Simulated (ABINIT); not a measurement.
# SiC (Moissanite 3C): the gap against temperature, part 2 of 2

Wanted: the electron-phonon correction to the gap of SiC (Moissanite 3C).

ABINIT 10.8.3; DFT PBE, scalar-relativistic, plane waves, PseudoDojo stringent norm-conserving pseudopotentials.

So far. Step 9 (Sums over the zone): At 300 K the heat capacity has reached 55 % of the Dulong-Petit value. Step 12 (Electron-phonon self-energy): At 0 K, on the mass shell, the valence top moves by +74 meV and the conduction bottom by -42 meV; Fan and Debye-Waller terms largely cancel. The relaxed cell has a = 4.380 Å (conventional setting).

### 13. Electron-phonon self-energy

The sum is carried to a 6×6×6 mesh with interpolated potentials, at a broadening of 0.1 eV.

zpr.abi reads:

```
# electron-phonon self-energy
optdriver 7
eph_task 4
getwfk_filepath "nscfo_WFK"
getddb_filepath "all_DDB"
getdvdb_filepath "all_DVDB"
getpot_filepath "gso_POT"
eph_stern 1
ddb_ngqpt 4 4 4
eph_ngqpt_fine 6 6 6
eph_intmeth 1
zcut 0.1 eV
tmesh 0.0 100.0 7
gw_qprange 0
symsigma 1
eph_np_pqbks 1 4 1 1 1
dipquad 0
quadquad 0
prtphdos 0
ph_nqpath 0

# basis, mesh and filling
ecut 37.0
ngkpt 12 12 12
nshiftk 1
shiftk 0.0 0.0 0.0
istwfk *1
occopt 1
nband 10
nstep 100
diemac 9.0
prtebands 0
prtgsr 0
useylm 1

# cell and atoms
acell 5.852809347 5.852809347 5.852809347
rprim 
    0.0 0.7071067812 0.7071067812
    0.7071067812 0.0 0.7071067812
    0.7071067812 0.7071067812 0.0
ntypat 2
znucl 14 6
natom 2
typat 1 2
xred 
    0.0 0.0 0.0
    0.25 0.25 0.25
pp_dirpath "./pseudo"
pseudos "Si.upf, C.upf"
```

On the command line:

```console
$ OMP_NUM_THREADS=1 mpirun -n 4 abinit zpr.abi > zpr.log
```

Elapsed: 11 s, on 4 MPI ranks of Arm Neoverse V1, shared host; 44 s of CPU time.

Read from the output:

```yaml
zero_point_shift_of_the_gap: -113 meV
shift_of_the_gap_at_300_k: -134 meV
```

At zero temperature. Terms at the band edges:

| edge | k (fractions) | Kohn-Sham level (eV) | Fan (meV) | Debye-Waller (meV) | sum (meV) | Z |
| --- | --- | --- | --- | --- | --- | --- |
| valence top | 0 0 0 | 6.686 | -1370 | 1445 | 75 | 0.917 |
| conduction bottom | 0.5 0.5 0 | 8.06 | -109 | 71 | -38 | 0.986 |

At 0 K, on the mass shell, the valence top moves by +75 meV and the conduction bottom by -38 meV; Fan and Debye-Waller terms largely cancel.

### 14. Band edges against temperature

The sum is carried to a 12×12×12 mesh with interpolated potentials, at a broadening of 0.1 eV.

Edit zpr.abi of step 13 so:

```diff
@@ -9,3 +9,3 @@
 ddb_ngqpt 4 4 4
-eph_ngqpt_fine 6 6 6
+eph_ngqpt_fine 12 12 12
 eph_intmeth 1
```

It took 29 s on 4 MPI ranks; 1.9 min of CPU time.

This step gave:

```yaml
zero_point_shift_of_the_gap: -125 meV
shift_of_the_gap_at_300_k: -147 meV
```

At zero temperature. Terms at the band edges:

| edge | k (fractions) | Kohn-Sham level (eV) | Fan (meV) | Debye-Waller (meV) | sum (meV) | Z |
| --- | --- | --- | --- | --- | --- | --- |
| valence top | 0 0 0 | 6.686 | -1376 | 1459 | 83 | 0.897 |
| conduction bottom | 0.5 0.5 0 | 8.06 | -114 | 72 | -42 | 0.962 |

At 0 K, on the mass shell, the valence top moves by +83 meV and the conduction bottom by -42 meV; Fan and Debye-Waller terms largely cancel.

### 15. Band edges against temperature

On the same mesh the broadening is made smaller; the limit of no broadening needs ever denser meshes.

Edit zpr.abi of step 14 so:

```diff
@@ -11,3 +11,3 @@
 eph_intmeth 1
-zcut 0.1 eV
+zcut 0.02 eV
 tmesh 0.0 100.0 7
```

Wall time 29 s (4 MPI ranks); 1.9 min of CPU time.

Numbers from this step:

* zero-point shift of the gap: -131 meV
* shift of the gap at 300 K: -155 meV

At zero temperature. Terms at the band edges:

| edge | k (fractions) | Kohn-Sham level (eV) | Fan (meV) | Debye-Waller (meV) | sum (meV) | Z |
| --- | --- | --- | --- | --- | --- | --- |
| valence top | 0 0 0 | 6.686 | -1371 | 1459 | 88 | 0.845 |
| conduction bottom | 0.5 0.5 0 | 8.06 | -115 | 72 | -43 | 0.944 |

At 0 K, on the mass shell, the valence top moves by +88 meV and the conduction bottom by -43 meV; Fan and Debye-Waller terms largely cancel.

### 16. The sums compared

A converged shift doesn't depend on mesh or broadening.

On the mass shell; meshes finer than the solved one use interpolated potentials. Shifts by mesh:

| q mesh of the sum | broadening (eV) | shift at 0 K (meV) | shift at 300 K (meV) | CPU time (s) |
| --- | --- | --- | --- | --- |
| 4x4x4 | 0.1 | -116 | -133 | 17 |
| 6x6x6 | 0.1 | -113 | -134 | 43.8 |
| 12x12x12 | 0.1 | -125 | -147 | 116.6 |
| 12x12x12 | 0.02 | -131 | -155 | 116.3 |

### 17. Outcome

| Property | Result |
| --- | --- |
| space group after relaxation | F-43m |
| volume per atom | 10.5 Å³ |
| highest optical zone-centre mode (no LO-TO term) | 777 cm⁻¹ |
| highest mode moved by the LO-TO term | 942.8 cm⁻¹ |
| mean high-frequency dielectric constant | 7.10 |
| largest Born charge in size (third of the trace) | 2.71 e |
| mean static dielectric constant | 10.5 |
| q mesh | 4×4×4 |
| lowest mode on the q mesh (acoustic ones at the zone centre apart) | 195.0 cm⁻¹ |
| zero-point energy per atom | 108.4 meV |
| heat capacity at 300 K | 13.8 J/(mol atoms K) |
| vibrational entropy at 300 K | 8.69 J/(mol atoms K) |
| Kohn-Sham gap on the mesh | 1.37 eV |
| zero-point shift of the gap | -131 meV |
| shift of the gap at 300 K | -155 meV |
| imaginary modes on the q mesh | none |

What this shows: Electron-phonon coupling alone, on the mass shell and without the expansion of the lattice, changes the 1.37 eV Kohn-Sham gap of SiC (Moissanite 3C) by -131 meV at 0 K and by -155 meV at 300 K, in the last sum; the other sums gave -116, -113 and -125 meV at 0 K. At the PBE level the optical modes of SiC (Moissanite 3C) at the zone centre (no LO-TO term) lie at 777 cm⁻¹. The base run prints -0.31 GPa, mostly the error of a finite basis; the relaxation, with a smoothed and higher cutoff, had brought the cell to rest. Along the directions run, the highest mode that the macroscopic field moves lies at 943 cm⁻¹. Lattice motion raises the mean dielectric constant from 7.104 to 10.46. The Lyddane-Sachs-Teller relation holds: (ωLO/ωTO)² is 1.47 and ε₀/ε∞ is 1.47. These are harmonic frequencies at zero temperature: anharmonic shifts and linewidths and thermal expansion are left out.

Computed beside measured:

```
                         quantity  measured  PBE PseudoDojo norm-conserving, ABINIT
           lattice constant a (Å)     4.357                          4.380 (+0.5 %)
          ε∞ (mean of the tensor)      6.49                           7.10 (+9.5 %)
infrared mode, TO at Gamma (cm⁻¹)     797.5                            777 (-2.6 %)
```

Measured values from arxiv:1210.3244 (2012), arxiv:astro-ph/9903031 (1999) and arxiv:0803.1210 (2008).

**Verdict.** The lattice constant a is off by +0.5 %: good agreement. The ε∞ is off by +9.5 %: fair agreement. The infrared mode is off by -2.6 %: good agreement. The grades are ours: good and fair within 0.7 and 1.5 % for the lattice constant a, 7 and 18 % for the ε∞ and 3 and 7 % for the infrared mode. For lattice constants and infrared mode the calculation has a static lattice, without zero-point motion or thermal expansion (measured at up to 292 K). As a rule both would widen the computed cell, so the excess over experiment is if anything larger than shown.

[Host names and launcher messages were left out of these logs when they were recorded.]

[Logs are printed without paths, hosts, clocks, repeated set-up lines and the standing remarks that a program may print on its own settings, such as how far it seeks lower states.]

[Hosts, paths, dates, database ids (printed as entryN), source tags and the programs' standing remarks are cut or masked in the printed files.]
